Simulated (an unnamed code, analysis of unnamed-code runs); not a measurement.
# V_Cl (site 2) in AlCl3 (C2/m), charge 0, part 2 of 2

Wanted: the geometry of V_Cl (site 2) at charge 0 in AlCl3 (C2/m), and the states that it brings. We take a cell of 64 host atoms with 1 Cl taken out.

unnamed code; plane-wave PAW DFT, LDA; relaxation and single points of a defect supercell.

So far: Starting point; Relaxing the atoms, LDA.

### 3. Single point

Level of this step: plane-wave PAW DFT, LDA; single point of a neutral defect supercell on the structure relaxed with LDA (unnamed code).

This run also reports how far each state near the gap is spread, and the spin density at the nuclei.

q0_M1.point/input.yaml reads:

```yaml
crystal:
  checkpoint: "../q0_M1.relax_smeared.run"
  host: checkpoint
basis:
  ecutwfc: 420
  xc_grid: 2
hamiltonian:
  xc: lda
kpoints:
  mp_grid: { grid: [1, 1, 1] }
magnetization:
  spin_polarized: true
  initial_magnetization: 1
  spin_locking: { lock_magnetization: hard }
scf:
  occupations: { method: fermi_dirac, width: 0.01 }
  max_iter: 60
output:
  forces: true
  eigenvalues: true
  charged_corrections:
    epsilon: [3.4, 3.4, 3.03]
    static_epsilon: [6.45, 6.46, 3.66]
    defect_position: [0.535326, 0.712609, 0.384394]
  eigenstates: { localisation: true }
  populations: true
  efg: {}
  band_densities: [{ bands: [v1, v1] }, { bands: [c1, c1] }]
  write_density: true
  write_potential: true
  volumetric_format: npy
  elf: true
checkpoint:
  write: "../q0_M1.point.run"
  compress: false
  write_wavefunctions: false
  write_every: 100000
```

Command:

```
$ dft run input.yaml --threads 4 --pin off --max-ram 7536MiB --backend cpu --events-out ev --progress --plain --runs-dir out
```

Numbers of over 12 decimals in the logs are rounded to 6 here.

The program printed:

```text
[...]
crystal.checkpoint: the structure is that of <dir>, a `relax` run, at its step 9: its result, under lda at a charge of 0 e; 63 atoms read, 0 with a starting moment; no density is read with it (checkpoint.read); crystal.structure_sha256 for this input is
[...]
Crystal: 63 atoms, lattice volume = 1344.280 Å³
Basis set: ecut = 420 eV, 26281 PW (Γ), exchange–correlation on 160×160×162 points (8 copies of the dense FFT grid, shifted against one another)
Bands: 252, of which v1, the nominal top of the filled ones, is band 189 counted from 1 (188 counted from 0)
Symmetry: 1 space group operations
[...]
k-points: 1
[...]
Starting moments: Σ|m| = 1 μB on 63 of 63 sites
[...]
SCF iter   1: F=—  HF=-57378.551703 eV  |F-HF|=—  |Δ(HF+E_count)|=         —  Δρ=1.59e-2 (↑1.58e-2 ↓1.59e-2)  dr2=1.95e1  dr2_m=7.55e-2  M=1.000 μB ∫|m|=1.017 μB  β_m=0.30  ethr=3.10e-3  ⟨swp⟩=7.0  Hψ=2316  notcnv=0  defer=80
[...]
SCF iter   9: F=-57372.295553 eV  HF=-57372.295553 eV  |F-HF|=3.86e-9  |Δ(HF+E_count)|=   2.36e-9  Δρ=4.31e-7 (↑4.22e-7 ↓4.31e-7)  dr2=2.20e-8  dr2_m=8.55e-11  M=1.000 μB ∫|m|=1.026 μB  ethr=2.65e-11  ⟨swp⟩=25.5  Hψ=4866  notcnv=0
SCF 1 converged in 9 iterations: F = -57372.295553 eV  dr2 = 2.20e-8
[...]
SCF converged after 9 iterations
Stability checked in part: among states of this total moment the steps that led to this state did not find it unstable. No probe was made; neither looks for a lower state of another moment (fixed_total_moment; see scf.lower_state_search)
Magnetization: 1.0000 μB (189.0000 up, 188.0000 down)
Absolute magnetization: 1.0279 μB (∫|ρ↑−ρ↓|, with the PAW one-centre terms)
[...]
Per-site moments (μB) at R_I (Å): [(0.00053134, 0.948456), (0.000180863, 0.948921), (0.017567, 0.947775), [... 60 left out ...]
Free energy (F): -57372.295553 eV
[...]
Internal energy: -57372.295553 eV  (E = F + TS)
E sigma→0 (E₀):  -57372.295553 eV
Fermi energy:    5.627924 (↑ 6.178090, ↓ 4.225122) eV
[...]
--- Forces (eV/Å), atoms counted from 1 ---
  atom   1  Al     0.00044761     0.00064614     0.00095718
  atom   2  Al    -0.00003523    -0.00009341     0.00052536
  atom   3  Cl     0.00154215     0.00315462     0.00079380
  [... 15 atoms left out ...]
  atom  19  Cl    -0.00056235    -0.00078416    -0.00133833
  [... 3 atoms left out ...]
  atom  23  Cl     0.00129384    -0.00026106    -0.00034736
  atom  24  Cl     0.00130338     0.00073603    -0.00164723
  atom  25  Al    -0.00125189    -0.00351360    -0.00136917
  [... 6 atoms left out ...]
  atom  32  Cl    -0.00154121     0.00067973     0.00059515
  [... 6 atoms left out ...]
  atom  39  Cl    -0.00246314    -0.00065031     0.00097989
  [... 17 atoms left out ...]
  atom  57  Al     0.00057449     0.00048616    -0.00028104
  [... 1 atom left out ...]
  atom  59  Cl     0.00061396     0.00006635    -0.00114792
  atom  60  Cl     0.00136988    -0.00156198    -0.00023682
  [... 3 atoms left out ...]
  max |Σ_I F_I| component: 3.27e-6 eV/Å
--- PAW observables at the nuclei: V_zz in 10²¹ V/m², potentials from the cell's mean, atoms counted from 1 ---
  [... 4 lines on atoms farther from the defect left out ...]
  atom   3  Cl V_zz =   -11.162083   η = 0.7260   by run symmetry: allowed
            electrostatic potential = -1773.846846 V   contact ρ = 23906.349171 e/Å³   contact ρ_s (e/Å³): all electrons +0.257317, valence +0.265200
  [... 30 lines on atoms farther from the defect left out ...]
  atom  19  Cl V_zz =   -12.417799   η = 0.7130   by run symmetry: allowed
[...]
atom  23  Cl V_zz =   -12.354954   η = 0.7261   by run symmetry: allowed
[...]
atom  24  Cl V_zz =   -11.819366   η = 0.5661   by run symmetry: allowed
[...]
atom  25  Al V_zz =    +0.526584   η = 0.3285   by run symmetry: allowed
[...]
atom  32  Cl V_zz =   -12.383628   η = 0.0902   by run symmetry: allowed
[...]
atom  39  Cl V_zz =   -11.143601   η = 0.7342   by run symmetry: allowed
[...]
atom  57  Al V_zz =    +0.528496   η = 0.3541   by run symmetry: allowed
[...]
atom  59  Cl V_zz =   -11.107494   η = 0.7406   by run symmetry: allowed
[...]
atom  60  Cl V_zz =   -11.034929   η = 0.7618   by run symmetry: allowed
[...]
--- Band table (eV) ---
[...]
--- Löwdin populations: 63 sites ---
  site symbol       q [e]    m [muB]
     0     Al      2.2501     0.0017
     1     Al      2.2488     0.0007
     2     Cl      7.1770     0.0225
  [... 15 atoms left out ...]
    18     Cl      7.1803     0.0217
  [... 3 atoms left out ...]
    22     Cl      7.1788     0.0212
    23     Cl      7.1808     0.0003
    24     Al      2.3707     0.3320
  [... 6 atoms left out ...]
    31     Cl      7.1677     0.1092
  [... 6 atoms left out ...]
    38     Cl      7.1758     0.0218
  [... 17 atoms left out ...]
    56     Al      2.3711     0.3329
  [... 1 atom left out ...]
    58     Cl      7.1784     0.0259
    59     Cl      7.1763     0.0267
  [... 3 atoms left out ...]
  spilling = 0.008789 (of n_electrons = 377.000000)
--- Band densities, each state counted as filled ---
  window                                       electrons  max residual (eV)  cut levels
  bands: [v1, v1]                    1.000000 + 1.000000             1.8e-4           0
  bands: [c1, c1]                    1.000000 + 1.000000             2.9e-4           0
```

It took 17 s on 4 threads of Intel Xeon Platinum 8488C (Sapphire Rapids), shared host; peak memory 2.1 GiB.

The column dr2 measures how far the density is from self-consistency, as an energy; F and HF (Harris–Foulkes) agree once it is small.

States next to the filling edge at the first k-point, on the run's own zero (eigenstates.tsv). The participation number counts the atoms that a state is spread over, of 63; bands count from 0.

```
spin  band  energy (eV)  occupation  participation  largest share on  share
down   182        2.198        1.00           29.7              Cl52   0.07
down   183        2.206        1.00           31.2              Cl61   0.06
down   184        2.226        1.00           35.9              Cl13   0.06
down   185        2.248        1.00           33.4              Cl19   0.06
down   186        2.252        1.00           31.7               Cl6   0.06
down   187        2.408        1.00           36.0              Cl38   0.04
down   188        6.043        0.00            5.9              Al57   0.27
down   189        7.317        0.00           41.8              Al57   0.08
down   190        7.356        0.00           46.8               Al9   0.05
down   191        7.417        0.00           41.4              Al41   0.06
down   192        7.696        0.00           30.3              Al25   0.09
  up   183        2.203        1.00           31.8              Cl22   0.05
  up   184        2.221        1.00           36.5              Cl13   0.06
  up   185        2.244        1.00           33.5              Cl36   0.06
  up   186        2.249        1.00           29.9               Cl6   0.06
  up   187        2.404        1.00           35.5              Cl38   0.04
  up   188        5.213        1.00            5.4              Al57   0.28
  up   189        7.143        0.00           11.7              Al57   0.19
  up   190        7.344        0.00           36.1              Al10   0.07
  up   191        7.387        0.00           30.8              Al41   0.08
  up   192        7.604        0.00           39.2              Al34   0.06
  up   193        7.771        0.00           27.2               Al2   0.12
```

Under LDA at the zone centre alone, the highest filled state is spin up, spread over 5 of 63 atoms, and the lowest empty one, 0.83 eV above it, is spin down, spread over 6 of 63 atoms.

Valence electrons by atom (Löwdin), nearest atoms first, with the excess over far atoms of the same element, which can also hold differences between inequivalent host sites (the log counts sites from 0):

```csv
atom,distance from the centre (Å),electrons,excess
Al57,2.28,2.371,0.122
Al25,2.28,2.371,0.121
Cl3,3.06,7.177,-0.004
Cl39,3.08,7.176,-0.005
Cl19,3.26,7.180,0.000
Cl23,3.26,7.179,-0.002
Cl60,3.30,7.176,-0.004
Cl59,3.31,7.178,-0.002
```

The largest moments in the atoms' spheres: Cl32 0.09, Al57 0.08, Al25 0.08, Cl60 0.02, Cl59 0.02, Cl19 0.02 μB.

Isotropic hyperfine couplings from the contact spin densities (Fermi contact term with core polarisation, no dipolar part), the largest:

```
atom  isotope  distance from the centre (Å)  contact spin density (e/Å³)  A (MHz)
Al57     27Al                          2.28                         2.97    512.6
Al25     27Al                          2.28                         2.94    508.5
Cl32     35Cl                          3.33                        0.841     54.6
Cl19     35Cl                          3.26                        0.468     30.4
Cl23     35Cl                          3.26                        0.457     29.7
Al10     27Al                          5.23                       0.0982     17.0
 Cl3     35Cl                          3.06                        0.257     16.7
 Al9     27Al                          5.23                       0.0954     16.5
Cl39     35Cl                          3.08                        0.245     15.9
Cl60     35Cl                          3.30                        0.230     14.9
```

Spin density in the bc plane at fractional x = 0.535, through the centre, with atoms of Cl and Al within 0.45 Å of it.

Ten even steps from '0' (0.00 e/Å³) to '9' (0.11 e/Å³), each cell a mean:
```
000000000000000000000000000000000
000000000000000000000000000000000
000000000000000000000000000000000
000000000000000000000000000000000
000000000000000000000000000000000
000000000000000000000000000000000
000000000000000000000000000000000
000000000000000000000000000000000
000000000000000000000000001100000
000000000000000000000000000100000
000000000000000000000011111000000
000000000000000000000245555520000
000000000000000000001356789941000
000000000000000000001234567741000
000000000000000000000112233210000
000000000000000000000000111000000
000000000000000000000000000000000
000000000000000000000000000000000
000000000000000000000000000000000
000000000000000000000000000000000
000000000000000000000000000000000
000000000000000000000000000000000
000000000000000000000000000000000
000000000000000000000000000000000
```
Columns run along b (11.7 Å), rows up along c (12.0 Å). Atoms in or near the plane, at fractional coordinates: Cl at (0.21, 0.38), Cl at (0.21, 0.88), Al at (0.91, 0.51), Cl at (0.71, 0.88).

Electrostatic potential energy in the bc plane at fractional x = 0.535, through the centre, with atoms of Cl and Al within 0.45 Å of it. With pseudopotentials it is smooth inside the atoms' cores, unlike the true potential.

Values in eV, 13 rows by 16 columns, each cell a mean:
```
  7   7   1 -11  -5  -8 -12  -2   7   7   1 -11  -5  -8 -11  -2
  9   8 -13 -28 -14   5   5   7   9   8 -13 -28 -14   5   5   7
 10   9   4  -2   6   9   9  10  10   9   4  -2   6   9   9   9
 10   9   9  10   9   8   9  10  10   9   9   9   8   5   7   9
  4  -2   6   8   1 -12   3   8   5  -1   5   8   1 -11   2   8
 -2  -9   1   5   3  -4  -3   2   0  -7   1   5   5  -2  -6   1
  5   4   3   3   4  -8 -14  -7   5   5   3   6   5 -11 -12  -5
  8   8  -5 -25 -15  -1  -5   2   7   8   8   9   7   0  -2   5
 10   9  -6 -21  -6   8   8   9   9  10  10  10   9   9   8   9
 10  10   9   8   9   9   9  10  10  10  10  10  10   9   9  10
  8   6   8   9   5  -2   6   9   8   6   8   9   5  -2   6   9
 -3 -13   2   6  -2 -11   2   6  -3 -14   3   6  -1 -10   2   6
  2   0   2   5   5  -5 -11  -4   2   0   2   5   5  -5 -11  -4
```
Columns run along b (11.7 Å; values clipped at the 3rd and 97th percentile), rows up along c (12.0 Å). Atoms in or near the plane, at fractional coordinates: Cl at (0.21, 0.38), Cl at (0.21, 0.88), Al at (0.91, 0.51), Cl at (0.71, 0.88).

Valence density in the bc plane at fractional x = 0.535, through the centre, with atoms of Cl and Al within 0.45 Å of it. It is the smooth field of the valence electrons, not physical close to the nuclei.

Ten even steps from '0' (0.0 e/Å³) to '9' (1.6 e/Å³), each cell a mean:
```
000011333211001110000123332100011
000015999621111100001379984211111
000039739721000000001693694100000
000027998310000000001599962000000
000012332000000000000133210000000
000000000000000000000000000000000
000000000001000000000000001111000
001100000134310000111000013553100
135421001477520002454210125763100
368741001466421013675310123442101
245431001123211113453210011211111
112111000111100111111100001100011
000001233211001110000000001100011
000014899631111110000000000001111
000028839821001110000000000000000
000027999410000000000000000000000
000012442100000000000000000000000
000000000000000000000000000000000
000000000011100000000000000110000
011110001244310000111000013432000
245531002588520012564200136863100
368741012466410124786210135652101
245421001122211123553210012221111
111110001111000111111100011110011
```
Columns run along b (11.7 Å), rows up along c (12.0 Å). Atoms in or near the plane, at fractional coordinates: Cl at (0.21, 0.38), Cl at (0.21, 0.88), Al at (0.91, 0.51), Cl at (0.71, 0.88).

From the caveats of place-levels on the LDA run of this state at the zone centre alone, each cut to its opening words:

- charge 0 (1 μB): its only k-point is the zone centre, where a defect's energies can be off by tenths of an eV or more

### 4. Results

```json
{
  "charge": "0",
  "total moment": "1.00 μB, locked in the input",
  "energy gained in the first finished relaxation of this state as set up": "1.60 eV, from the randomly displaced start",
  "largest displacement from the ideal sites": "0.21 Å",
  "atoms nearest to the centre": "Al 2.28, Al 2.28, Cl 3.06, Cl 3.08, Cl 3.26, Cl 3.26, Cl 3.30, Cl 3.31 Å",
  "highest filled state at the first k-point": "spin up, spread over 5 of 63 atoms",
  "lowest empty state at the first k-point": "0.83 eV above it, spin down, spread over 6 of 63 atoms",
  "largest contact hyperfine coupling": "513 MHz (27Al, Al57)"
}
```

At charge 0 the cell relaxes by 1.60 eV from its start (a figure that depends in part on that start) in its first finished relaxation; after the last one (LDA) atoms stand up to 0.21 Å from the ideal sites; at the first k-point the highest filled state is spread over 5 of 63 atoms and the lowest empty one lies 0.83 eV above it. place-levels (LDA) holds charge 0 at 1 μB, and puts (+1/0) at 3.39 eV above the valence top, with a gap of 4.91 eV. The energy fell by 1.602 eV from the randomly displaced start; against the sites as typed, Cl3 ends farthest off, by 0.21 Å, once the mean shift is taken out. Limits: sampling at the zone centre alone can move energies of charged and open-shell states by tenths of an eV or more in cells of this size; LDA makes the gap too small and tends to spread out bound carriers.

[Logs are printed without paths, hosts, clocks, repeated set-up lines and the standing remarks that a program may print on its own settings, such as how far it seeks lower states.]

[Hosts, paths, dates, database ids (printed as entryN), source tags and the programs' standing remarks are cut or masked in the printed files.]

[A defect's name tells the site on which it was built; relaxed atoms can leave that site.]

[For some hosts the program warned that the k-mesh of the response run may be too coarse for force constants and the static dielectric constant; such warnings are not shown here.]
